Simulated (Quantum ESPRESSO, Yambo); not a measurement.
Two runs on MgO (Fm-3m).

```xyz
2
Lattice="0.0000 2.0970 2.0970 2.0970 0.0000 2.0970 2.0970 2.0970 0.0000" Properties=species:S:1:pos:R:3 pbc="T T T"
Mg    0.0000    0.0000    0.0000
O     2.0970    2.0970    2.0970
```

The cell and positions are those that the Materials Project relaxed with its own functionals (PBE, PBE+U or r2SCAN), kept fixed.

The first (Yambo, G0W0 on PBE, norm-conserving files, 4×4×4 mesh, 84 bands, screening to 210.9 eV, Godby-Needs plasmon pole) moved the gap on the mesh from 4.89 eV to 7.16 eV.

**Question.** What gap does the second give (Yambo, evGW on PBE, norm-conserving files, 4×4×4 mesh, 84 bands, screening to 210.9 eV, Godby-Needs plasmon pole, carried to self-consistency)?

8.18 eV, that is +1.01 eV from the first. Updating W too weakens the screening and widens the gap further.

The 4×4×4 mesh is coarse for this cell, which bears on the long-range parts of exchange and screening.

Measured cost of this study's runs, whether or not they are used above (PBE, MgO, 2 atoms, cutoff 76 Ry), all on 4 MPI ranks of Arm Neoverse V1, shared host:

| program | run | k-mesh | bands | runs | wall time |
| --- | --- | --- | --- | --- | --- |
| Quantum ESPRESSO's pw.x | SCF | 8×8×8 | – | 1 | 2.1 s |
| Quantum ESPRESSO's pw.x | states at fixed density | 4×4×4 | 84 | 1 | 1.9 s |

Each time is that of one step. Some steps read the files of earlier runs, which need not all be listed here.

[Paths, hosts, dates, memory and timing lines, banners, echoed tables and standing remarks are left out of the program output.]

[Logs are printed without paths, hosts, clocks, repeated set-up lines and the standing remarks that a program may print on its own settings, such as how far it seeks lower states.]

[Runs of the session that timed out or met a known fault of the program may be left out.]

[Hosts, paths, dates, database ids (printed as entryN), source tags and the programs' standing remarks are cut or masked in the printed files.]

[This study's Quantum ESPRESSO runs used version 7.5.]
